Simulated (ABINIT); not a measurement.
# Beyond one shot: P2Ru (Pnnm), part 3 of 3

Aim: iterate the self-energy on P2Ru (Pnnm) and follow the gap from cycle to cycle.

ABINIT 10.8.3; LDA and many-body steps on it, plane waves. Known limits of the many-body steps: not at the basis limit; no spin polarisation; d states lean on the start; no spin-orbit coupling; coarse k mesh.

So far. Step 11 (QSGW, cycle 3): Against the cycle before, the gap moves by −0.014 eV.

### Step 13. Screening, 2×2×4 mesh, 91 bands, screening to 108.8 eV

This step: RPA screening on LDA from quasiparticle energies and orbitals, plane waves, norm-conserving pseudopotentials.

The input, run.abi:

```
acell 3*1.0 Angstrom
rprim 
  5.116900000000 0.000000000000 0.000000000000
  0.000000000000 5.891500000000 0.000000000000
  0.000000000000 0.000000000000 2.870900000000
ntypat 2
znucl 15 44
natom 6
typat 1 1 1 1 2 2
xred 
  0.161700000000 0.372700000000 0.000000000000
  0.838300000000 0.627300000000 0.000000000000
  0.661700000000 0.127300000000 0.500000000000
  0.338300000000 0.872700000000 0.500000000000
  0.000000000000 -0.000000000000 0.000000000000
  0.500000000000 0.500000000000 0.500000000000
pp_dirpath "pseudos"
pseudos "P.upf, Ru.upf"
ecut 40
ngkpt 2 2 4
nshiftk 1
shiftk 0 0 0
kptopt 1
chksymbreak 0
istwfk *1
occopt 1
irdwfk 1
optdriver 3
nband 91
ecuteps 4
inclvkb 2
awtr 1
symchi 1
irdqps 1
gwcalctyp 28
nqptdm 11
qptdm 
  0.5000000000 0.0000000000 0.0000000000
  0.0000000000 0.5000000000 0.0000000000
  0.5000000000 0.5000000000 0.0000000000
  0.0000000000 0.0000000000 0.2500000000
  0.5000000000 0.0000000000 0.2500000000
  0.0000000000 0.5000000000 0.2500000000
  0.5000000000 0.5000000000 0.2500000000
  0.0000000000 0.0000000000 0.5000000000
  0.5000000000 0.0000000000 0.5000000000
  0.0000000000 0.5000000000 0.5000000000
  0.5000000000 0.5000000000 0.5000000000
indata_prefix "in"
outdata_prefix "out"
tmpdata_prefix "tmp"
```

The input, mrgscr.stdin:

```
2
merged
q0_SCR
out_SCR
1
```

Command:

```
$ OMP_NUM_THREADS=1 mpirun -n 8 abinit run.abi > log; mrgscr < mrgscr.stdin
```

Numbers of over 12 decimals in the logs are rounded to 6 here.

Output:

```text
.Version 10.8.3 of ABINIT. v10.8.2 released Aug 2026.

 Symmetries : space group Pn n m (# 58); Bravais oP (primitive ortho.)
[... echo of the input left out ...]
== DATASET  1 ==================================================================
-   mpi_nproc: 8, omp_nthreads: 1 (-1 if OMP is not activated)

--- !DatasetInfo
iteration_state: {dtset: 1, }
dimensions: {natom: 6, nkpt: 12, mband: 91, nsppol: 1, nspinor: 1, nspden: 1, mpw: 7104, }
cutoff_energies: {ecut:  40.0, pawecutdg:  -1.0, }
[...]
q-point number  1        q = ( 0.500000, 0.000000, 0.000000) [r.l.u.]
--------------------------------------------------------------------------------
[... chi0 elements left out ...]
  Average fulfillment of the sum rule on Im[epsilon] for q-point    2 :     63.95  [%]

--------------------------------------------------------------------------------
  q-point number  2        q = ( 0.000000, 0.500000, 0.000000) [r.l.u.]
--------------------------------------------------------------------------------
[... chi0 elements left out ...]
  Average fulfillment of the sum rule on Im[epsilon] for q-point    3 :     65.81  [%]

 [... 9 further q-points ...]
```

Run time: 16 s. Hardware: 8 MPI ranks of AMD EPYC 9R45, shared host; peak memory 4.5 GiB.

Numbers from this step:

* plasma frequency: 28.78 eV
* plane waves in the screening matrix: 211

This screening reads the quasiparticle levels of the cycle before.

### Step 14. QSGW, cycle 4

This step: QSGW on LDA, plane waves, norm-conserving pseudopotentials.

Changes to run.abi since step 13:

```diff
@@ -27,12 +27,10 @@
 irdwfk 1
-optdriver 3
+optdriver 4
 nband 91
-ecuteps 4
-inclvkb 2
-awtr 1
-symchi 1
-irdqps 1
 gwcalctyp 28
-nqptdm 11
-qptdm 
+ecutsigx 40
+symsigma 0
+nkptgw 12
+kptgw 
+  0.0000000000 0.0000000000 0.0000000000
   0.5000000000 0.0000000000 0.0000000000
@@ -48,2 +46,20 @@
   0.5000000000 0.5000000000 0.5000000000
+bdgw 
+  9 34
+  9 34
+  9 34
+  9 34
+  9 34
+  9 34
+  9 34
+  9 34
+  9 34
+  9 34
+  9 34
+  9 34
+ecuteps 4
+irdscr 1
+ppmodel 1
+irdqps 1
+rhoqpmix 0.3
 indata_prefix "in"
```

Command:

```
$ OMP_NUM_THREADS=1 mpirun -n 8 abinit run.abi > log
```

Output:

```text
.Version 10.8.3 of ABINIT. v10.8.2 released Aug 2026.

 Symmetries : space group Pn n m (# 58); Bravais oP (primitive ortho.)
[... echo of the input left out ...]
== DATASET  1 ==================================================================
-   mpi_nproc: 8, omp_nthreads: 1 (-1 if OMP is not activated)

--- !DatasetInfo
iteration_state: {dtset: 1, }
dimensions: {natom: 6, nkpt: 12, mband: 91, nsppol: 1, nspinor: 1, nspden: 1, mpw: 7104, }
cutoff_energies: {ecut:  40.0, pawecutdg:  -1.0, }
[...]
.  kptgw no:  4; Maximum DeltaE = (   0.072   0.001) for band index: 17
[...]
.  kptgw no: 11; Maximum DeltaE = (  -0.007  -0.000) for band index: 19
.  kptgw no: 12; Maximum DeltaE = (   0.039   0.001) for band index: 19

== END DATASET(S) ==============================================================
================================================================================

 -outvars: echo values of variables after computation  --------
           etotal      0.0000000000E+00
            nband          91
             nkpt          12
          spgroup          58
 [... the other variables as echoed above ...]

 Calculation completed.
```

The job ended after 52 s (8 MPI ranks; peak memory 6.6 GiB; 6.9 min of CPU time).

Numbers from this step:

- quasiparticle gap on the mesh: 1.145 eV
- gap of the density functional on the mesh: 0.4607 eV
- k of the valence top: 0, 0.5, 0.5
- k of the conduction bottom: 0, 0, 0.25
- least direct quasiparticle gap on the computed points: 1.865 eV

Against the cycle before, the gap moves by +0.056 eV.

### Step 15. Screening, 2×2×4 mesh, 91 bands, screening to 108.8 eV

This step: RPA screening on LDA, plane waves, norm-conserving pseudopotentials.

The input, run.abi:

```
acell 3*1.0 Angstrom
rprim 
  5.116900000000 0.000000000000 0.000000000000
  0.000000000000 5.891500000000 0.000000000000
  0.000000000000 0.000000000000 2.870900000000
ntypat 2
znucl 15 44
natom 6
typat 1 1 1 1 2 2
xred 
  0.161700000000 0.372700000000 0.000000000000
  0.838300000000 0.627300000000 0.000000000000
  0.661700000000 0.127300000000 0.500000000000
  0.338300000000 0.872700000000 0.500000000000
  0.000000000000 -0.000000000000 0.000000000000
  0.500000000000 0.500000000000 0.500000000000
pp_dirpath "pseudos"
pseudos "P.upf, Ru.upf"
ecut 40
ngkpt 2 2 4
nshiftk 1
shiftk 0 0 0
kptopt 1
chksymbreak 0
istwfk *1
occopt 1
irdwfk 1
optdriver 3
nband 91
ecuteps 4
inclvkb 2
awtr 1
symchi 1
gwcalctyp 28
mbpt_sciss 0.581 eV
nqptdm 1
qptdm 
  0 0 0
indata_prefix "in"
outdata_prefix "out"
tmpdata_prefix "tmp"
```

Output:

```text
.Version 10.8.3 of ABINIT. v10.8.2 released Aug 2026.

 Symmetries : space group Pn n m (# 58); Bravais oP (primitive ortho.)
[... echo of the input left out ...]
== DATASET  1 ==================================================================
-   mpi_nproc: 8, omp_nthreads: 1 (-1 if OMP is not activated)

--- !DatasetInfo
iteration_state: {dtset: 1, }
dimensions: {natom: 6, nkpt: 12, mband: 91, nsppol: 1, nspinor: 1, nspden: 1, mpw: 7104, }
cutoff_energies: {ecut:  40.0, pawecutdg:  -1.0, }
[...]
[... chi0 elements left out ...]
 For q-point:  0.000010 0.000020 0.000030
  dielectric constant =  13.9907
  dielectric constant without local fields =  14.7051

  Average fulfillment of the sum rule on Im[epsilon] for q-point    1 :     55.02  [%]
[... wings left out ...]
== END DATASET(S) ==============================================================
================================================================================

 -outvars: echo values of variables after computation  --------
           etotal      0.0000000000E+00
            nband          91
             nkpt          12
          spgroup          58
 [... the other variables as echoed above ...]

 Calculation completed.
```

Elapsed: 11 s, on 8 MPI ranks; peak memory 4.3 GiB; 90 s of CPU time.

Numbers from this step:

```yaml
eps_infinity_with_local_fields_on_this_mesh_along_the_program_s_q_direction: 13.99
the_same_without_local_fields: 14.71
plasma_frequency: 28.78 eV
plane_waves_in_the_screening_matrix: 211
```

This screening uses the functional's bands under a rigid shift, the mean opening of the cycle before.

### Step 16. Screening, 2×2×4 mesh, 91 bands, screening to 108.8 eV

This step: RPA screening on LDA from quasiparticle energies and orbitals, plane waves, norm-conserving pseudopotentials.

Changes to run.abi since step 15:

```diff
@@ -33,7 +33,17 @@
 symchi 1
+irdqps 1
 gwcalctyp 28
-mbpt_sciss 0.581 eV
-nqptdm 1
+nqptdm 11
 qptdm 
-  0 0 0
+  0.5000000000 0.0000000000 0.0000000000
+  0.0000000000 0.5000000000 0.0000000000
+  0.5000000000 0.5000000000 0.0000000000
+  0.0000000000 0.0000000000 0.2500000000
+  0.5000000000 0.0000000000 0.2500000000
+  0.0000000000 0.5000000000 0.2500000000
+  0.5000000000 0.5000000000 0.2500000000
+  0.0000000000 0.0000000000 0.5000000000
+  0.5000000000 0.0000000000 0.5000000000
+  0.0000000000 0.5000000000 0.5000000000
+  0.5000000000 0.5000000000 0.5000000000
 indata_prefix "in"
```

mrgscr.stdin is that of step 13.

Command:

```
$ OMP_NUM_THREADS=1 mpirun -n 8 abinit run.abi > log; mrgscr < mrgscr.stdin
```

Output:

```text
.Version 10.8.3 of ABINIT. v10.8.2 released Aug 2026.

 Symmetries : space group Pn n m (# 58); Bravais oP (primitive ortho.)
[... echo of the input left out ...]
== DATASET  1 ==================================================================
-   mpi_nproc: 8, omp_nthreads: 1 (-1 if OMP is not activated)

--- !DatasetInfo
iteration_state: {dtset: 1, }
dimensions: {natom: 6, nkpt: 12, mband: 91, nsppol: 1, nspinor: 1, nspden: 1, mpw: 7104, }
cutoff_energies: {ecut:  40.0, pawecutdg:  -1.0, }
[...]
q-point number  1        q = ( 0.500000, 0.000000, 0.000000) [r.l.u.]
--------------------------------------------------------------------------------
[... chi0 elements left out ...]
  Average fulfillment of the sum rule on Im[epsilon] for q-point    2 :     64.00  [%]

--------------------------------------------------------------------------------
  q-point number  2        q = ( 0.000000, 0.500000, 0.000000) [r.l.u.]
--------------------------------------------------------------------------------
[... chi0 elements left out ...]
  Average fulfillment of the sum rule on Im[epsilon] for q-point    3 :     65.86  [%]

 [... 9 further q-points ...]
```

Run time: 16 s. Hardware: 8 MPI ranks; peak memory 4.5 GiB; 2.1 min of CPU time.

Numbers from this step:

```
plasma frequency                    : 28.78 eV
plane waves in the screening matrix : 211
```

This screening reads the quasiparticle levels of the cycle before.

### Step 17. QSGW, cycle 5

This step: QSGW on LDA, plane waves, norm-conserving pseudopotentials.

Changes to run.abi since step 16:

```diff
@@ -27,12 +27,10 @@
 irdwfk 1
-optdriver 3
+optdriver 4
 nband 91
-ecuteps 4
-inclvkb 2
-awtr 1
-symchi 1
-irdqps 1
 gwcalctyp 28
-nqptdm 11
-qptdm 
+ecutsigx 40
+symsigma 0
+nkptgw 12
+kptgw 
+  0.0000000000 0.0000000000 0.0000000000
   0.5000000000 0.0000000000 0.0000000000
@@ -48,2 +46,20 @@
   0.5000000000 0.5000000000 0.5000000000
+bdgw 
+  9 34
+  9 34
+  9 34
+  9 34
+  9 34
+  9 34
+  9 34
+  9 34
+  9 34
+  9 34
+  9 34
+  9 34
+ecuteps 4
+irdscr 1
+ppmodel 1
+irdqps 1
+rhoqpmix 0.3
 indata_prefix "in"
```

Command:

```
$ OMP_NUM_THREADS=1 mpirun -n 8 abinit run.abi > log
```

Output:

```text
.Version 10.8.3 of ABINIT. v10.8.2 released Aug 2026.

 Symmetries : space group Pn n m (# 58); Bravais oP (primitive ortho.)
[... echo of the input left out ...]
== DATASET  1 ==================================================================
-   mpi_nproc: 8, omp_nthreads: 1 (-1 if OMP is not activated)

--- !DatasetInfo
iteration_state: {dtset: 1, }
dimensions: {natom: 6, nkpt: 12, mband: 91, nsppol: 1, nspinor: 1, nspden: 1, mpw: 7104, }
cutoff_energies: {ecut:  40.0, pawecutdg:  -1.0, }
[...]
.  kptgw no:  4; Maximum DeltaE = (   0.008   0.000) for band index:  4
[...]
.  kptgw no: 11; Maximum DeltaE = (   0.026  -0.000) for band index:  2
.  kptgw no: 12; Maximum DeltaE = (   0.025   0.000) for band index:  2

== END DATASET(S) ==============================================================
================================================================================

 -outvars: echo values of variables after computation  --------
           etotal      0.0000000000E+00
            nband          91
             nkpt          12
          spgroup          58
 [... the other variables as echoed above ...]

 Calculation completed.
```

Elapsed: 52 s, on 8 MPI ranks; peak memory 6.6 GiB.

This step gave:

- quasiparticle gap on the mesh: 1.145 eV
- gap of the density functional on the mesh: 0.4607 eV
- k of the valence top: 0, 0, 0
- k of the conduction bottom: 0, 0, 0.25
- least direct quasiparticle gap on the computed points: 1.860 eV

Against the cycle before, the gap moves by +0.000 eV.

### Step 18. Side by side

Times are wall times on 8 MPI ranks of AMD EPYC 9R45, shared host, good to a factor of about two. A run's time includes the screening step that it read.

| run | mesh | bands | screening cutoff (eV) | DFT gap (eV) | gap on the mesh (eV) | direct (eV) | ε∞ used | time |
| --- | --- | --- | --- | --- | --- | --- | --- | --- |
| G0W0 | 2×2×4 | 91 | 108.8 | 0.461 | 0.856 | 1.399 | 16.00 | 30 s |
| QSGW, cycle 1 | 2×2×4 | 91 | 108.8 | 0.461 | 0.906 | 1.249 | 16.00 | 75 s |
| QSGW, cycle 2 | 2×2×4 | 91 | 108.8 | 0.461 | 1.103 | 1.824 | 14.40 | 77 s |
| QSGW, cycle 3 | 2×2×4 | 91 | 108.8 | 0.461 | 1.089 | 1.850 | 14.17 | 80 s |
| QSGW, cycle 4 | 2×2×4 | 91 | 108.8 | 0.461 | 1.145 | 1.865 | 13.97 | 80 s |
| QSGW, cycle 5 | 2×2×4 | 91 | 108.8 | 0.461 | 1.145 | 1.860 | 13.99 | 79 s |

### Step 19. Summary of results

```
G0W0          : 0.856 eV
QSGW, cycle 1 : 0.906 eV
QSGW, cycle 2 : 1.103 eV
QSGW, cycle 3 : 1.089 eV
QSGW, cycle 4 : 1.145 eV
QSGW, cycle 5 : 1.145 eV
known limits  : not at the basis limit; no spin polarisation; d states lean on the start; no spin-orbit coupling; coarse k mesh
```

Only the bands that the input lists are updated; the others, empty or deep, keep the functional's energies or take a rigid shift. QSGW ends at 1.15 eV, +0.29 eV from G0W0, after 5 cycles that took 6.1 min beside the first screening; the last moved the gap by 0.000 eV. Bands and cutoff are finite, so the gap is not at the basis limit. The miss can reach some tenths of an eV and take either sign; the mesh is an error of its own. The 2×2×4 mesh is coarse for this cell, which bears on the long-range parts of exchange and screening. In the updated screening the q = 0 part is built from Kohn-Sham bands under a rigid shift, the other q from the quasiparticle levels. The runs have no spin polarisation. For a closed low-spin shell that is the natural state; where a d or f shell is open it is a constraint, and the gap is then not the crystal's own. With d states at the gap, one-shot GW leans hard on its start. The many-body steps are scalar-relativistic: spin-orbit coupling is not in them.

[Paths, hosts, dates, memory and timing lines, banners, echoed tables and standing remarks are left out of the program output.]

[Logs are printed without paths, hosts, clocks, repeated set-up lines and the standing remarks that a program may print on its own settings, such as how far it seeks lower states.]

[Runs of the session that timed out or met a known fault of the program may be left out.]

[Hosts, paths, dates, database ids (printed as entryN), source tags and the programs' standing remarks are cut or masked in the printed files.]

[G0W0 gaps are taken among the corrected bands and points alone; a level outside them can change the order at an edge.]

[Where the unnamed code stands beside ABINIT at settings called matched, ABINIT's density can come from a denser mesh and the files from another edition; pairs whose starting gaps differed by over 0.03 eV were left out, so agreement reads better than it is.]
